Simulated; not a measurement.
**O_i (8-fold void) (0) in a 72-atom cell of SiO2 (P3_221)**

Wanted: the geometry of O_i (8-fold void) at charge 0 in SiO2 (P3_221), and the states that it brings. We take a cell of 72 host atoms with 1 O put in.

Calculated with an electronic-structure code; plane-wave PAW DFT, PBEsol; relaxation and single points of a defect supercell.

### 1. Starting point

The cell holds 73 atoms: 24 Si and 49 O. Its edges and angles: a = 9.896 Å, b = 9.896 Å, c = 10.882 Å, α = 90.0°, β = 90.0°, γ = 120.0°. It derives from SiO2 (space group P3_221). Nearest the centre at fractional (1.000, 0.174, 0.417): O73 at 0.00 Å, O53 at 2.28 Å, O4 at 2.28 Å, O59 at 2.28 Å, O7 at 2.28 Å, O15 at 2.39 Å, O45 at 2.39 Å, Si11 at 2.48 Å.

Structure file:

```xyz
73
Lattice="9.8960 0.0000 0.0000 -4.9480 8.5702 0.0000 0.0000 0.0000 10.8825" Properties=species:S:1:pos:R:3 pbc="T T T"
Si   -1.1637    2.0156    1.8137
Si    1.3103    2.2695    0.0000
Si    2.3274    0.0000    3.6275
O    -1.0931    3.1412    2.9807
O     0.7930    3.6611    4.7945
O     0.3002    1.7678    1.1670
O     1.3809    1.1438    4.2742
O     2.7742    2.5173    0.6467
O     3.2670    0.6239    2.4605
Si   -1.1637    2.0156    7.2550
Si    1.3103    2.2695    5.4412
Si    2.3274    0.0000    9.0687
O    -1.0931    3.1412    8.4220
O     0.7930    3.6611   10.2357
O     0.3002    1.7678    6.6082
O     1.3809    1.1438    9.7155
O     2.7742    2.5173    6.0880
O     3.2670    0.6239    7.9017
Si   -3.6377    6.3007    1.8137
Si   -1.1637    6.5546    0.0000
Si   -0.1466    4.2851    3.6275
O    -3.5671    7.4263    2.9807
O    -1.6810    7.9462    4.7945
O    -2.1738    6.0529    1.1670
O    -1.0931    5.4289    4.2742
O     0.3002    6.8024    0.6467
O     0.7930    4.9090    2.4605
Si   -3.6377    6.3007    7.2550
Si   -1.1637    6.5546    5.4412
Si   -0.1466    4.2851    9.0687
O    -3.5671    7.4263    8.4220
O    -1.6810    7.9462   10.2357
O    -2.1738    6.0529    6.6082
O    -1.0931    5.4289    9.7155
O     0.3002    6.8024    6.0880
O     0.7930    4.9090    7.9017
Si    3.7843    2.0156    1.8137
Si    6.2583    2.2695    0.0000
Si    7.2754    0.0000    3.6275
O     3.8549    3.1412    2.9807
O     5.7410    3.6611    4.7945
O     5.2481    1.7678    1.1670
O     6.3288    1.1438    4.2742
O     7.7221    2.5173    0.6467
O     8.2149    0.6239    2.4605
Si    3.7843    2.0156    7.2550
Si    6.2583    2.2695    5.4412
Si    7.2754    0.0000    9.0687
O     3.8549    3.1412    8.4220
O     5.7410    3.6611   10.2357
O     5.2481    1.7678    6.6082
O     6.3288    1.1438    9.7155
O     7.7221    2.5173    6.0880
O     8.2149    0.6239    7.9017
Si    1.3103    6.3007    1.8137
Si    3.7843    6.5546    0.0000
Si    4.8014    4.2851    3.6275
O     1.3809    7.4263    2.9807
O     3.2670    7.9462    4.7945
O     2.7742    6.0529    1.1670
O     3.8549    5.4289    4.2742
O     5.2481    6.8024    0.6467
O     5.7410    4.9090    2.4605
Si    1.3103    6.3007    7.2550
Si    3.7843    6.5546    5.4412
Si    4.8014    4.2851    9.0687
O     1.3809    7.4263    8.4220
O     3.2670    7.9462   10.2357
O     2.7742    6.0529    6.6082
O     3.8549    5.4289    9.7155
O     5.2481    6.8024    6.0880
O     5.7410    4.9090    7.9017
O     9.0362    1.4891    4.5344
```

Screening for the image-charge correction: ε∞ = (2.49, 2.49, 2.52), ε0 = (4.62, 4.62, 4.85), from a response run on this crystal (DFPT, PBEsol) at that run's own cell.

The cell's shortest repeat is 9.9 Å.

### 2. Geometry, PBEsol

Random displacements of about 0.05 Å break the site symmetry at the start, so that the relaxation can reach a distorted minimum if there is one. Forces are taken at one point at (¼, ¼, ¼).

q0.relax/input.yaml

```yaml
crystal:
  lattice:
    - [4.94798667, 0.0, 0.0]
    - [-2.47399333, 4.28508215, 0.0]
    - [0.0, 0.0, 5.44123921]
  atoms:
    - { symbol: Si, position: [0.0, 0.47037431, 0.33333333] }
    - { symbol: Si, position: [0.52962569, 0.52962569, 0.0] }
    - { symbol: Si, position: [0.47037431, 0.0, 0.66666667] }
    - { symbol: O, position: [0.1456078, 0.73306497, 0.54780649] }
    - { symbol: O, position: [0.58745717, 0.8543922, 0.88113982] }
    - { symbol: O, position: [0.26693503, 0.41254283, 0.21447315] }
    - { symbol: O, position: [0.41254283, 0.26693503, 0.78552685] }
    - { symbol: O, position: [0.8543922, 0.58745717, 0.11886018] }
    - { symbol: O, position: [0.73306497, 0.1456078, 0.45219351] }
  supercell: [2, 2, 2]
  defects:
    - { interstitial: { symbol: O, position: [1.0, 0.173757, 0.416667] } }
basis:
  ecutwfc: 420
  xc_grid: 2
hamiltonian:
  xc: pbesol
kpoints:
  mp_grid: { grid: [1, 1, 1], shift: [0.25, 0.25, 0.25] }
scf:
  occupations: { method: fixed }
  max_iter: 80
output:
  forces: true
  charged_corrections: { epsilon: [2.49, 2.49, 2.52], static_epsilon: [4.62, 4.62, 4.85] }
relax:
  f_tol: 0.02
  max_steps: 80
  random_displacement: { amplitude: 0.05, seed: 795 }
checkpoint:
  write: "../q0.relax.run"
  compress: false
  write_wavefunctions: true
  write_every: 100000
```

On the command line:

```bash
> dft run input.yaml --threads 8 --pin off --max-ram 22609MiB --backend cpu --events-out ev --progress --plain --runs-dir out
```

Numbers of over 12 decimals in the logs are rounded to 6 here.

The log of the run:

```text
[... repeated set-up lines and file paths are left out, and long positions are rounded to six places ...]
Engine: dft, aarch64-unknown-linux-gnu
Pseudopotentials: kind: paw
Pseudopotential: Si, paw, valence charge 4, recommended cutoff 420 eV (normal), Si.paw
Pseudopotential: O, paw, valence charge 6, recommended cutoff 420 eV (normal), O.paw
Functional definition: PBEsol
  exchange = pbesol_x
  correlation = pbesol_c
Crystal: 73 atoms, lattice volume = 922.944 Å³
Basis set: ecut = 420 eV, 18049 PW (Γ), exchange–correlation on 144×144×150 points (8 copies of the dense FFT grid, shifted against one another)
Bands: 268, of which v1, the nominal top of the filled ones, is band 195 counted from 1 (194 counted from 0)
Symmetry: 1 space group operations
k-points: 1
Non-local potential: Si, projectors of the file, l = 0: 2, l = 1: 2, l = 2: 2
Non-local potential: O, projectors of the file, l = 0: 2, l = 1: 2, l = 2: 1
PAW form: soft (Blöchl's): semilocal exchange-correlation on the pseudo side does not see the compensation charge
PAW frozen core: Si, regenerated for the run's functional, and the local potential with it (the file was generated under x = pbe(κ = 0.804, μ = 0.219515), c = pbe(β = 0.066725))
PAW frozen core: O, regenerated for the run's functional, and the local potential with it (the file was generated under x = pbe(κ = 0.804, μ = 0.219515), c = pbe(β = 0.066725))
PAW one-centre angular grid: Si, 110 points (default); XC on 64 Gauss nodes
PAW one-centre angular grid: O, 110 points (default); XC on 64 Gauss nodes
Initial density: superposition of atomic densities (neutral atoms: chi_scale 0, normalization atom), corrected by the library's trained network
Initial wavefunctions: pseudopotential atomic-orbital guess
Functional: x = pbesol(κ = 0.804, μ = 0.123457), c = pbesol(β = 0.046)
SCF iter   1: F=—  HF=-42469.704123 eV  |F-HF|=—  |Δ(HF+E_count)|=         —  Δρ=2.52e-2  dr2=2.71e0  ethr=1.77e-3  ⟨swp⟩=4.0  Hψ=970  notcnv=0  defer=71
preconditioner: auto → Resta (q_TF=auto, 2.363 Å⁻¹)  ε∞=3.1  [insulator: Δε(μ)=0.054 eV  Ē_g=16.532 eV  n_scr=212 (ndim 8)  ℏωp=24.1 eV  f_vac=0.117  ε∞_Penn≈3.1]
SCF iter   2: F=—  HF=-42469.920218 eV  |F-HF|=—  |Δ(HF+E_count)|=   2.16e-1  Δρ=3.62e-2  dr2=3.78e0  ethr=6.96e-4  ⟨swp⟩=3.0  Hψ=426  notcnv=0  defer=71
SCF iter   3: F=—  HF=-42469.351476 eV  |F-HF|=—  |Δ(HF+E_count)|=   5.69e-1  Δρ=3.00e-2  dr2=2.27e0  ethr=6.96e-4  ⟨swp⟩=2.0  Hψ=424  notcnv=0  defer=70
SCF iter   4: F=—  HF=-42469.409713 eV  |F-HF|=—  |Δ(HF+E_count)|=   5.82e-2  Δρ=3.25e-2  dr2=3.02e0  ethr=5.81e-4  ⟨swp⟩=2.0  Hψ=348  notcnv=0  defer=68
SCF iter   5: F=—  HF=-42469.561225 eV  |F-HF|=—  |Δ(HF+E_count)|=   1.52e-1  Δρ=2.69e-2  dr2=1.89e0  ethr=5.81e-4  ⟨swp⟩=2.0  Hψ=424  notcnv=0  defer=68
SCF iter   6: F=—  HF=-42469.382187 eV  |F-HF|=—  |Δ(HF+E_count)|=   1.79e-1  Δρ=2.30e-2  dr2=1.41e0  ethr=4.84e-4  ⟨swp⟩=2.0  Hψ=201  notcnv=0  defer=68
SCF iter   7: F=—  HF=-42469.283303 eV  |F-HF|=—  |Δ(HF+E_count)|=   9.89e-2  Δρ=2.69e-2  dr2=2.06e0  ethr=3.62e-4  ⟨swp⟩=2.0  Hψ=201  notcnv=0  defer=68
SCF iter   8: F=—  HF=-42469.280847 eV  |F-HF|=—  |Δ(HF+E_count)|=   2.46e-3  Δρ=2.73e-2  dr2=2.04e0  ethr=3.62e-4  ⟨swp⟩=1.0  Hψ=200  notcnv=0  defer=68
SCF iter   9: F=—  HF=-42469.308777 eV  |F-HF|=—  |Δ(HF+E_count)|=   2.79e-2  Δρ=2.14e-2  dr2=1.25e0  ethr=3.62e-4  ⟨swp⟩=2.0  Hψ=201  notcnv=0  defer=68
SCF iter  10: F=—  HF=-42469.292619 eV  |F-HF|=—  |Δ(HF+E_count)|=   1.62e-2  Δρ=2.18e-2  dr2=1.22e0  ethr=3.21e-4  ⟨swp⟩=1.0  Hψ=200  notcnv=0  defer=68
[...]
SCF iter  71: F=—  HF=-42469.233088 eV  |F-HF|=—  |Δ(HF+E_count)|=   5.70e-5  Δρ=3.41e-3  dr2=3.03e-2  ethr=1.04e-5  ⟨swp⟩=1.0  Hψ=200  notcnv=0  defer=68
SCF iter  72: F=—  HF=-42469.233151 eV  |F-HF|=—  |Δ(HF+E_count)|=   6.36e-5  Δρ=6.58e-3  dr2=1.07e-1  ethr=7.78e-6  ⟨swp⟩=1.0  Hψ=200  notcnv=0  defer=68  recentre
SCF iter  73: F=—  HF=-42469.233011 eV  |F-HF|=—  |Δ(HF+E_count)|=   1.40e-4  Δρ=3.55e-3  dr2=3.19e-2  ethr=7.78e-6  ⟨swp⟩=1.0  Hψ=200  notcnv=0  defer=68
SCF iter  74: F=—  HF=-42469.233617 eV  |F-HF|=—  |Δ(HF+E_count)|=   6.06e-4  Δρ=1.09e-2  dr2=2.86e-1  ethr=7.78e-6  ⟨swp⟩=1.0  Hψ=200  notcnv=0  defer=68  recentre
SCF iter  75: F=—  HF=-42469.234637 eV  |F-HF|=—  |Δ(HF+E_count)|=   1.02e-3  Δρ=1.07e-2  dr2=3.31e-1  ethr=7.78e-6  ⟨swp⟩=1.0  Hψ=200  notcnv=0  defer=68
SCF iter  76: F=—  HF=-42469.233293 eV  |F-HF|=—  |Δ(HF+E_count)|=   1.34e-3  Δρ=1.00e-2  dr2=2.52e-1  ethr=7.78e-6  ⟨swp⟩=2.0  Hψ=201  notcnv=0  defer=68
SCF iter  77: F=—  HF=-42469.233662 eV  |F-HF|=—  |Δ(HF+E_count)|=   3.69e-4  Δρ=1.10e-2  dr2=2.94e-1  ethr=7.78e-6  ⟨swp⟩=1.0  Hψ=200  notcnv=0  defer=68
SCF iter  78: F=—  HF=-42469.232171 eV  |F-HF|=—  |Δ(HF+E_count)|=   1.49e-3  Δρ=8.17e-3  dr2=1.65e-1  ethr=7.78e-6  ⟨swp⟩=1.0  Hψ=472  notcnv=0
SCF iter  79: F=—  HF=-42469.232332 eV  |F-HF|=—  |Δ(HF+E_count)|=   1.61e-4  Δρ=8.70e-3  dr2=1.88e-1  ethr=7.78e-6  ⟨swp⟩=1.0  Hψ=472  notcnv=0
SCF iter  80: F=—  HF=-42469.232887 eV  |F-HF|=—  |Δ(HF+E_count)|=   5.55e-4  Δρ=8.61e-3  dr2=1.85e-1  ethr=7.78e-6  ⟨swp⟩=1.0  Hψ=472  notcnv=0
Error: did not converge after 80 iterations: dr2 = 1.85e-1 (threshold 1.00e-5), under the density mixer `msr1`, which `scf.mixing.algorithm: auto` chose by the deck's other keys (type `scf.mixing.algorithm: msr1` to keep it); [...]
```

The job ended after 65 s (8 threads of Arm Neoverse V2, shared host; peak memory 1.4 GiB).

Reading the cycles: dr2 is the Hartree energy of the density residual (eV), the measure of convergence; HF is the Harris–Foulkes estimate of the energy, which meets the free energy F at convergence.

Residual by cycle:

cycle, log10 residual and a bar from the least value:
```
        1        0.4 ##############################
        8        0.3 ############################
       15        0.4 ##############################
       23        0.1 #########################
       30        0.2 ###########################
       37        0.1 #########################
       44        0.1 #########################
       51       -0.1 ######################
       58        0.0 ########################
       66        0.2 ##########################
       73       -1.5 
       80       -0.7 ############
```

No converged result was reached; the numbers in the log don't describe the system.

After 80 cycles the residual stands at 0.18, against 1.7 at cycle 41 and a least value of 0.030. The cap of 80 cycles in the input ended the loop.

The program's message: “Error: did not converge after 80 iterations: dr2 = 1.85e-1 (threshold 1.00e-5), under the density mixer `msr1`, which `scf.mixing.algorithm: auto` chose by the deck's other keys (type `scf.mixing.algo …”

[end of part 1 of 3]

[Logs are printed without paths, hosts, clocks, repeated set-up lines and the standing remarks that a program may print on its own settings, such as how far it seeks lower states.]

[Hosts, paths, dates, database ids (printed as entryN), source tags and the programs' standing remarks are cut or masked in the printed files.]

[A defect's name tells the site on which it was built; relaxed atoms can leave that site.]

[For some hosts the program warned that the k-mesh of the response run may be too coarse for force constants and the static dielectric constant; such warnings are not shown here.]
